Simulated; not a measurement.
**The vacancy V_F in BaSnF6 (R-3) at charge +1**

Wanted: the geometry of V_F at charge +1 in BaSnF6 (R-3), and the states that it brings. We take a cell of 64 host atoms with 1 F taken out.

Program: an electronic-structure code. Level of theory: plane-wave PAW DFT, PBEsol and LDA; relaxation and single points of a defect supercell at fixed charge in a uniform background. Results are calculated unless marked as measured.

## Step 1: The starting structure

The cell holds 63 atoms: 8 Ba, 8 Sn and 47 F. Its edges and angles: a = 9.874 Å, b = 9.874 Å, c = 9.874 Å, α = 97.5°, β = 97.5°, γ = 97.5°. It derives from BaSnF6 (space group R-3). Nearest the centre at fractional (0.629, 0.585, 0.284): Sn50 at 1.98 Å, F51 at 2.69 Å, F55 at 2.69 Å, Ba56 at 2.79 Å, F38 at 2.79 Å, F21 at 2.79 Å, F7 at 2.82 Å, Ba49 at 2.90 Å. The cell carries charge +1.

Screening for the image-charge correction: ε∞ = (2.44, 2.44, 2.55), ε0 = (10.54, 10.54, 10.08), from a response run on this crystal (DFPT, PBEsol) at that run's own cell.

The cell's shortest repeat is 9.9 Å.

## Step 2: Geometry, PBEsol

Each atom starts 0.05 Å or so off its site in a random direction. Forces are taken at one point at (¼, ¼, ¼). The cell holds 1 electron fewer than the neutral one, with a uniform background that keeps it neutral on the whole.

qp1.relax/input.yaml reads:

```yaml
crystal:
  lattice:
    - [7.42103056, 4.28453396, 4.90544126]
    - [-7.42103056, 4.28453396, 4.90544126]
    - [0.0, -8.56906801, 4.90544117]
  atoms:
    - { symbol: Ba, position: [0.0, 0.0, 0.0] }
    - { symbol: Sn, position: [0.25, 0.25, 0.25] }
    - { symbol: F, position: [0.12931009, 0.08510927, 0.28427489] }
    - { symbol: F, position: [0.28427489, 0.12931009, 0.08510927] }
    - { symbol: F, position: [0.41489073, 0.21572511, 0.37068991] }
    - { symbol: F, position: [0.21572511, 0.37068991, 0.41489073] }
    - { symbol: F, position: [0.37068991, 0.41489073, 0.21572511] }
    - { symbol: F, position: [0.08510927, 0.28427489, 0.12931009] }
    - { symbol: Ba, position: [0.0, 0.0, 0.5] }
    - { symbol: Sn, position: [0.25, 0.25, 0.75] }
    - { symbol: F, position: [0.12931009, 0.08510927, 0.78427489] }
    - { symbol: F, position: [0.28427489, 0.12931009, 0.58510927] }
    - { symbol: F, position: [0.41489073, 0.21572511, 0.87068991] }
    - { symbol: F, position: [0.21572511, 0.37068991, 0.91489073] }
    - { symbol: F, position: [0.37068991, 0.41489073, 0.71572511] }
    - { symbol: F, position: [0.08510927, 0.28427489, 0.62931009] }
    - { symbol: Ba, position: [0.0, 0.5, 0.0] }
    - { symbol: Sn, position: [0.25, 0.75, 0.25] }
    - { symbol: F, position: [0.12931009, 0.58510927, 0.28427489] }
    - { symbol: F, position: [0.28427489, 0.62931009, 0.08510927] }
    - { symbol: F, position: [0.41489073, 0.71572511, 0.37068991] }
    - { symbol: F, position: [0.21572511, 0.87068991, 0.41489073] }
    - { symbol: F, position: [0.37068991, 0.91489073, 0.21572511] }
    - { symbol: F, position: [0.08510927, 0.78427489, 0.12931009] }
    - { symbol: Ba, position: [0.0, 0.5, 0.5] }
    - { symbol: Sn, position: [0.25, 0.75, 0.75] }
    - { symbol: F, position: [0.12931009, 0.58510927, 0.78427489] }
    - { symbol: F, position: [0.28427489, 0.62931009, 0.58510927] }
    - { symbol: F, position: [0.41489073, 0.71572511, 0.87068991] }
    - { symbol: F, position: [0.21572511, 0.87068991, 0.91489073] }
    - { symbol: F, position: [0.37068991, 0.91489073, 0.71572511] }
    - { symbol: F, position: [0.08510927, 0.78427489, 0.62931009] }
    - { symbol: Ba, position: [0.5, 0.0, 0.0] }
    - { symbol: Sn, position: [0.75, 0.25, 0.25] }
    - { symbol: F, position: [0.62931009, 0.08510927, 0.28427489] }
    - { symbol: F, position: [0.78427489, 0.12931009, 0.08510927] }
    - { symbol: F, position: [0.91489073, 0.21572511, 0.37068991] }
    - { symbol: F, position: [0.71572511, 0.37068991, 0.41489073] }
    - { symbol: F, position: [0.87068991, 0.41489073, 0.21572511] }
    - { symbol: F, position: [0.58510927, 0.28427489, 0.12931009] }
    - { symbol: Ba, position: [0.5, 0.0, 0.5] }
    - { symbol: Sn, position: [0.75, 0.25, 0.75] }
    - { symbol: F, position: [0.62931009, 0.08510927, 0.78427489] }
    - { symbol: F, position: [0.78427489, 0.12931009, 0.58510927] }
    - { symbol: F, position: [0.91489073, 0.21572511, 0.87068991] }
    - { symbol: F, position: [0.71572511, 0.37068991, 0.91489073] }
    - { symbol: F, position: [0.87068991, 0.41489073, 0.71572511] }
    - { symbol: F, position: [0.58510927, 0.28427489, 0.62931009] }
    - { symbol: Ba, position: [0.5, 0.5, 0.0] }
    - { symbol: Sn, position: [0.75, 0.75, 0.25] }
    - { symbol: F, position: [0.78427489, 0.62931009, 0.08510927] }
    - { symbol: F, position: [0.91489073, 0.71572511, 0.37068991] }
    - { symbol: F, position: [0.71572511, 0.87068991, 0.41489073] }
    - { symbol: F, position: [0.87068991, 0.91489073, 0.21572511] }
    - { symbol: F, position: [0.58510927, 0.78427489, 0.12931009] }
    - { symbol: Ba, position: [0.5, 0.5, 0.5] }
    - { symbol: Sn, position: [0.75, 0.75, 0.75] }
    - { symbol: F, position: [0.62931009, 0.58510927, 0.78427489] }
    - { symbol: F, position: [0.78427489, 0.62931009, 0.58510927] }
    - { symbol: F, position: [0.91489073, 0.71572511, 0.87068991] }
    - { symbol: F, position: [0.71572511, 0.87068991, 0.91489073] }
    - { symbol: F, position: [0.87068991, 0.91489073, 0.71572511] }
    - { symbol: F, position: [0.58510927, 0.78427489, 0.62931009] }
  host:
    repeats: [2, 2, 2]
    atoms:
      - { symbol: Ba, position: [0.0, 0.0, 0.0] }
      - { symbol: Sn, position: [0.5, 0.5, 0.5] }
      # ... 6 more atoms of the perfect host
total_charge: 1
basis:
  ecutwfc: 420
  xc_grid: 2
hamiltonian:
  xc: pbesol
kpoints:
  mp_grid: { grid: [1, 1, 1], shift: [0.25, 0.25, 0.25] }
scf:
  occupations: { method: fixed }
  max_iter: 100
output:
  forces: true
  charged_corrections:
    epsilon: [2.44, 2.44, 2.55]
    static_epsilon: [10.54, 10.54, 10.08]
    defect_position: [0.62931, 0.585109, 0.284275]
relax:
  f_tol: 0.02
  max_steps: 80
  random_displacement: { amplitude: 0.05, seed: 8390 }
checkpoint:
  write: "../qp1.relax.run"
  compress: false
  write_wavefunctions: true
  write_every: 100000
```

The run is started by

```bash
$ dft run input.yaml --threads 4 --pin off --max-ram 7536MiB --backend cpu --events-out ev --progress --plain --runs-dir out
```

Numbers of over 12 decimals in the logs are rounded to 6 here.

What it wrote:

```text
[... repeated set-up lines and file paths are left out, and long positions are rounded to six places ...]
Engine: dft, aarch64-unknown-linux-gnu
Pseudopotentials: kind: paw
Pseudopotential: Ba, paw, valence charge 10, recommended cutoff 420 eV (normal), Ba.paw
Pseudopotential: Sn, paw, valence charge 14, recommended cutoff 420 eV (normal), Sn.paw
Pseudopotential: F, paw, valence charge 7, recommended cutoff 420 eV (normal), F.paw
Functional definition: PBEsol
  exchange = pbesol_x
  correlation = pbesol_c
Crystal: 63 atoms, lattice volume = 935.830 Å³
Basis set: ecut = 420 eV, 18341 PW (Γ), exchange–correlation on 144×144×144 points (8 copies of the dense FFT grid, shifted against one another)
Bands: 323, of which v1, the nominal top of the filled ones, is band 260 counted from 1 (259 counted from 0)
Symmetry: 1 space group operations
k-points: 1
Non-local potential: Ba, projectors of the file, l = 0: 3, l = 1: 2, l = 2: 2, l = 3: 2
Non-local potential: Sn, projectors of the file, l = 0: 2, l = 1: 2, l = 2: 2, l = 3: 2
Non-local potential: F, projectors of the file, l = 0: 2, l = 1: 2, l = 2: 1
PAW form: soft (Blöchl's): semilocal exchange-correlation on the pseudo side does not see the compensation charge
PAW frozen core: Ba, regenerated for the run's functional, and the local potential with it (the file was generated under x = pbe(κ = 0.804, μ = 0.219515), c = pbe(β = 0.066725))
PAW frozen core: Sn, regenerated for the run's functional, and the local potential with it (the file was generated under x = pbe(κ = 0.804, μ = 0.219515), c = pbe(β = 0.066725))
PAW frozen core: F, regenerated for the run's functional, and the local potential with it (the file was generated under x = pbe(κ = 0.804, μ = 0.219515), c = pbe(β = 0.066725))
PAW one-centre angular grid: Ba, 194 points (default); XC on 64 Gauss nodes
PAW one-centre angular grid: Sn, 590 points (default); XC on 64 Gauss nodes
PAW one-centre angular grid: F, 110 points (default); XC on 64 Gauss nodes
Initial density: superposition of atomic densities (neutral atoms scaled as one to the charged cell's electrons: chi_scale 0, normalization atom), corrected by the library's trained network
Initial wavefunctions: pseudopotential atomic-orbital guess
Functional: x = pbesol(κ = 0.804, μ = 0.123457), c = pbesol(β = 0.046)
SCF iter   1: F=—  HF=-132187.698053 eV  |F-HF|=—  |Δ(HF+E_count)|=         —  Δρ=1.06e-2  dr2=1.41e0  ethr=1.77e-3  ⟨swp⟩=5.0  Hψ=1151  notcnv=0  defer=59
preconditioner: auto → Resta (q_TF=auto, 2.474 Å⁻¹)  ε∞=3.3  [insulator: Δε(μ)=3.380 eV  Ē_g=18.385 eV  n_scr=224 (ndim 8)  ℏωp=27.7 eV  f_vac=0.069  ε∞_Penn≈3.3]
SCF iter   2: F=—  HF=-132187.310664 eV  |F-HF|=—  |Δ(HF+E_count)|=   3.87e-1  Δρ=3.51e-3  dr2=3.36e-1  ethr=2.72e-4  ⟨swp⟩=3.0  Hψ=602  notcnv=0  defer=61
SCF iter   3: F=—  HF=-132187.212530 eV  |F-HF|=—  |Δ(HF+E_count)|=   9.81e-2  Δρ=2.09e-3  dr2=9.71e-2  ethr=6.45e-5  ⟨swp⟩=4.0  Hψ=484  notcnv=0  defer=61
SCF iter   4: F=—  HF=-132187.181246 eV  |F-HF|=—  |Δ(HF+E_count)|=   3.13e-2  Δρ=9.01e-4  dr2=7.78e-3  ethr=1.87e-5  ⟨swp⟩=4.0  Hψ=604  notcnv=0  defer=61
SCF iter   5: F=—  HF=-132187.182558 eV  |F-HF|=—  |Δ(HF+E_count)|=   1.31e-3  Δρ=6.05e-4  dr2=2.48e-3  ethr=1.50e-6  ⟨swp⟩=3.0  Hψ=657  notcnv=0  defer=61
SCF iter   6: F=—  HF=-132187.182646 eV  |F-HF|=—  |Δ(HF+E_count)|=   8.79e-5  Δρ=1.38e-4  dr2=1.67e-4  ethr=4.77e-7  ⟨swp⟩=2.0  Hψ=523  notcnv=0  defer=61
SCF iter   7: F=—  HF=-132187.182857 eV  |F-HF|=—  |Δ(HF+E_count)|=   2.11e-4  Δρ=6.05e-5  dr2=3.02e-5  ethr=3.21e-8  ⟨swp⟩=2.0  Hψ=522  notcnv=0  defer=61
SCF iter   8: F=—  HF=-132187.182888 eV  |F-HF|=—  |Δ(HF+E_count)|=   3.10e-5  Δρ=4.27e-5  dr2=1.22e-5  ethr=1.92e-9  ⟨swp⟩=5.0  Hψ=1137  notcnv=0
SCF iter   9: F=-132187.182895 eV  HF=-132187.182893 eV  |F-HF|=1.53e-6  |Δ(HF+E_count)|=   5.07e-6  Δρ=1.07e-5  dr2=1.13e-6  ethr=1.92e-9  ⟨swp⟩=5.0  Hψ=1033  notcnv=0
SCF 1 converged in 9 iterations: F = -132187.182895 eV  dr2 = 1.13e-6
  greatest PAW one-centre occupation: 0.998 electrons in one spin orbital (limit 2), on the Sn atom at site 1 (counted from 0), in its partial waves of l = 2
relax step   1: F+E_penalty+E_count = -132187.18289479 eV  Δ(F+E_penalty+E_count) = +0.000e0 eV  max|allowed force component| = 3.108e0 eV/Å  Δτ_max = 0.0000 Å  (9 SCF iters, dr2 threshold 1.00e-5 eV, accepted)
[... the SCF cycles and remarks between the steps are left out from here to the last step ...]
relax step   2: F+E_penalty+E_count = -132188.49953834 eV  Δ(F+E_penalty+E_count) = -1.317e0 eV  max|allowed force component| = 1.035e0 eV/Å  Δτ_max = 0.1950 Å  (7 SCF iters, dr2 threshold 1.00e-4 eV, accepted)
relax step   3: F+E_penalty+E_count = -132188.93275512 eV  Δ(F+E_penalty+E_count) = -4.332e-1 eV  max|allowed force component| = 2.708e-1 eV/Å  Δτ_max = 0.2000 Å  (7 SCF iters, dr2 threshold 6.70e-5 eV, accepted)
relax step   4: F+E_penalty+E_count = -132188.94269668 eV  Δ(F+E_penalty+E_count) = -9.942e-3 eV  max|allowed force component| = 1.963e-1 eV/Å  Δτ_max = 0.0930 Å  (7 SCF iters, dr2 threshold 5.02e-6 eV, accepted)
relax step   5: F+E_penalty+E_count = -132188.97707741 eV  Δ(F+E_penalty+E_count) = -3.438e-2 eV  max|allowed force component| = 2.553e-2 eV/Å  Δτ_max = 0.0540 Å  (7 SCF iters, dr2 threshold 2.64e-6 eV, accepted)
SCF iter   1: F=—  HF=-132188.979490 eV  |F-HF|=—  |Δ(HF+E_count)|=         —  Δρ=1.57e-3  dr2=7.25e-3  ethr=2.69e-5  ⟨swp⟩=6.0  Hψ=837  notcnv=0  defer=61
SCF iter   2: F=—  HF=-132188.977667 eV  |F-HF|=—  |Δ(HF+E_count)|=   1.82e-3  Δρ=7.13e-4  dr2=1.36e-3  ethr=1.39e-6  ⟨swp⟩=2.0  Hψ=600  notcnv=0  defer=61
SCF iter   3: F=—  HF=-132188.977501 eV  |F-HF|=—  |Δ(HF+E_count)|=   1.66e-4  Δρ=1.59e-4  dr2=1.32e-4  ethr=2.62e-7  ⟨swp⟩=2.0  Hψ=522  notcnv=0  defer=55
SCF iter   4: F=—  HF=-132188.977531 eV  |F-HF|=—  |Δ(HF+E_count)|=   3.00e-5  Δρ=6.15e-5  dr2=2.23e-5  ethr=2.53e-8  ⟨swp⟩=2.0  Hψ=521  notcnv=0  defer=54
SCF iter   5: F=—  HF=-132188.977911 eV  |F-HF|=—  |Δ(HF+E_count)|=   3.80e-4  Δρ=1.78e-5  dr2=2.93e-6  ethr=4.28e-9  ⟨swp⟩=2.0  Hψ=483  notcnv=0  defer=54
SCF iter   6: F=—  HF=-132188.977912 eV  |F-HF|=—  |Δ(HF+E_count)|=   6.53e-7  Δρ=9.71e-6  dr2=6.26e-7  ethr=5.64e-10  ⟨swp⟩=2.0  Hψ=519  notcnv=0  defer=54
SCF iter   7: F=-132188.977912 eV  HF=-132188.977912 eV  |F-HF|=5.93e-8  |Δ(HF+E_count)|=   2.98e-8  Δρ=2.77e-6  dr2=5.10e-8  ethr=1.92e-11  ⟨swp⟩=4.0  Hψ=1360  notcnv=0
SCF 6 converged in 7 iterations: F = -132188.977912 eV  dr2 = 5.10e-8
relax step   6: F+E_penalty+E_count = -132188.97791210 eV  Δ(F+E_penalty+E_count) = -8.347e-4 eV  max|allowed force component| = 1.578e-2 eV/Å  Δτ_max = 0.0359 Å  (7 SCF iters, accepted)
NSCF: frozen V_eff on 1 k-points
the band table was solved once a step of the walk had ended and its energy, with any forces and stress, was formed, with the checks that follow a solve (1459 applications of the Hamiltonian). They found nothing against the state; [...]
SCF converged after 7 iterations
Free energy (F): -132188.977912 eV
Harris-Foulkes:  -132188.977912 eV  (|F-HF|=5.93e-8)
Internal energy: -132188.977912 eV  (E = F + TS)
E sigma→0 (E₀):  -132188.977912 eV
Fermi energy:    3.272035 eV
--- Per-component energies (eV) ---
  E_band       = -2828.513829
  E_kinetic    = 12534.191487
  E_local      = -40188.874998  (includes V_loc(G=0)·N_el)
  E_nonlocal   = 3712.412731
  E_hartree    = 17040.630739
  E_xc         = -8025.689897
  E_vxc        = -6583.321371  (∫ρ·V_xc dr)
  E_paw        = -82846.967207  (= ΣΔE_a)
  E_vpaw       = -6384.280047  (= ΣTr[D̂ρ^β])
  E_aug_tail   = 0.095172  (compensation charges beyond the density's cutoff)
  E_ewald      = -34420.260927
  E_core_change = 5.484987  (= ΣΔE_core)
  E_smearing   = -0.000000  (= −TS)
  E_closure    = 0.000000  (closes the sum)
  E_deformation_potential = 14.298070  (in the stress; not in F)
  Σ components = -132188.977912   (vs F -132188.977912, Δ=0.00e0)
--- Forces (eV/Å), atoms counted from 1 ---
  atom   1  Ba    -0.00082498    -0.00207959     0.00079374
  atom   2  Sn    -0.00203714     0.00111100     0.00229869
  [... 4 atoms left out ...]
  atom   7  F      0.00045263    -0.00049356     0.00006955
  [... 13 atoms left out ...]
  atom  21  F      0.00041619     0.00145584     0.00023502
  [... 16 atoms left out ...]
  atom  38  F      0.00244938    -0.00123654    -0.00165938
  [... 10 atoms left out ...]
  atom  49  Ba     0.00165023     0.00130713     0.00016675
  atom  50  Sn    -0.00551908     0.01104143    -0.01578395
  atom  51  F      0.00249693     0.00323757     0.00157144
  atom  52  F     -0.00122838     0.00177972    -0.00081247
  atom  53  F     -0.00284530    -0.00039601     0.00452329
  [... 1 atom left out ...]
  atom  55  F      0.00077424     0.00378514     0.00017554
  atom  56  Ba    -0.00235085     0.00054286     0.00182504
  [... 7 atoms left out ...]
  max |Σ_I F_I| component: 5.07e-5 eV/Å
--- Charged-cell corrections in eV (Makov–Payne, q = +1.000 e, ε = [10.540, 10.540, 10.080]) ---
  F (periodic)     = -132188.977912  (uncorrected; the corrections below are reported, never added to it)
  E_corr1          = +0.201651  (monopole, q²α_M/2ε̄L, of the cell on which ε is isotropic)
  F Makov-Payne    = -132188.776261  (F + E_corr1; no measured alignment; for a localised charge, not one spread in a band: unchecked)
  no potential alignment in this run, which stands beside a crystal: run the host's input off dft write-host-input, and read the two finished runs by dft place-levels (neither reads a slab, a wire or a sheet, whose cell leaves a vacuum)
--- Band table (eV) ---
  k-point 0: bands = ["-19.7683", "-19.6815", "-19.6342", "-19.6127", [... 315 left out ...] "14.6730", "14.7618", "14.7951", "14.9481"]
--- Relaxed structure (6 steps of the walk, 6 accepted, 0 SCFs on fresh bases) ---
  F+E_penalty+E_count = -132188.97791210 eV   max|allowed force component| = 1.578e-2 eV/Å
  atoms:
    - { symbol: Ba, position: [0.007821, 0.007995, -0.003515] }
    - { symbol: Sn, position: [0.254992, 0.253424, 0.251836] }
    [... 4 atoms left out ...]
    - { symbol: F, position: [0.379374, 0.418325, 0.219937] }
    [... 13 atoms left out ...]
    - { symbol: F, position: [0.419357, 0.705766, 0.363924] }
    [... 16 atoms left out ...]
    - { symbol: F, position: [0.704226, 0.389231, 0.395328] }
    [... 10 atoms left out ...]
    - { symbol: Ba, position: [0.489990, 0.494165, -0.012885] }
    - { symbol: Sn, position: [0.761533, 0.770600, 0.239022] }
    - { symbol: F, position: [0.764919, 0.612240, 0.101131] }
    - { symbol: F, position: [0.908388, 0.715740, 0.362318] }
    - { symbol: F, position: [0.712043, 0.863124, 0.408126] }
    [... 1 atom left out ...]
    - { symbol: F, position: [0.574889, 0.761457, 0.144055] }
    - { symbol: Ba, position: [0.493451, 0.497389, 0.511895] }
    [... 7 atoms left out ...]
```

It took 91 s on 4 threads of Arm Neoverse V2, shared host; peak memory 2 GiB.

Step by step:

```csv
step,energy less that of the first step (eV),largest force component (eV/Å)
1,0.0000,3.1082
2,-1.3166,1.0353
3,-1.7499,0.2708
4,-1.7598,0.1963
5,-1.7942,0.0255
6,-1.7950,0.0158
```

The atoms that moved most (Å, from the sites as typed, ahead of the random displacement, the mean shift of all atoms taken out):

```csv
atom,dx,dy,dz,length
F51,-0.009,-0.296,-0.094,0.310
F55,0.101,-0.270,-0.083,0.300
F38,-0.215,0.196,-0.055,0.296
Sn50,-0.060,0.230,0.110,0.261
F54,-0.077,0.152,0.105,0.200
F61,0.034,-0.173,-0.016,0.177
Ba56,-0.022,-0.143,0.020,0.146
Ba49,-0.023,0.040,-0.135,0.142
```

The largest force component ends at 0.0158 eV/Å, within the tolerance of 0.02 eV/Å. The energy fell by 1.80 eV, counted from the randomly displaced start.

Neighbours of the ideal centre at the end:

```csv
atom,distance (Å)
Sn50,2.236
F51,2.407
F55,2.432
F38,2.490
F21,2.675
F7,2.734
F53,2.826
F52,2.849
```

(Part 1 of 2 ends here.)

[Logs are printed without paths, hosts, clocks, repeated set-up lines and the standing remarks that a program may print on its own settings, such as how far it seeks lower states.]

[Hosts, paths, dates, database ids (printed as entryN), source tags and the programs' standing remarks are cut or masked in the printed files.]

[A defect's name tells the site on which it was built; relaxed atoms can leave that site.]

[For some hosts the program warned that the k-mesh of the response run may be too coarse for force constants and the static dielectric constant; such warnings are not shown here.]
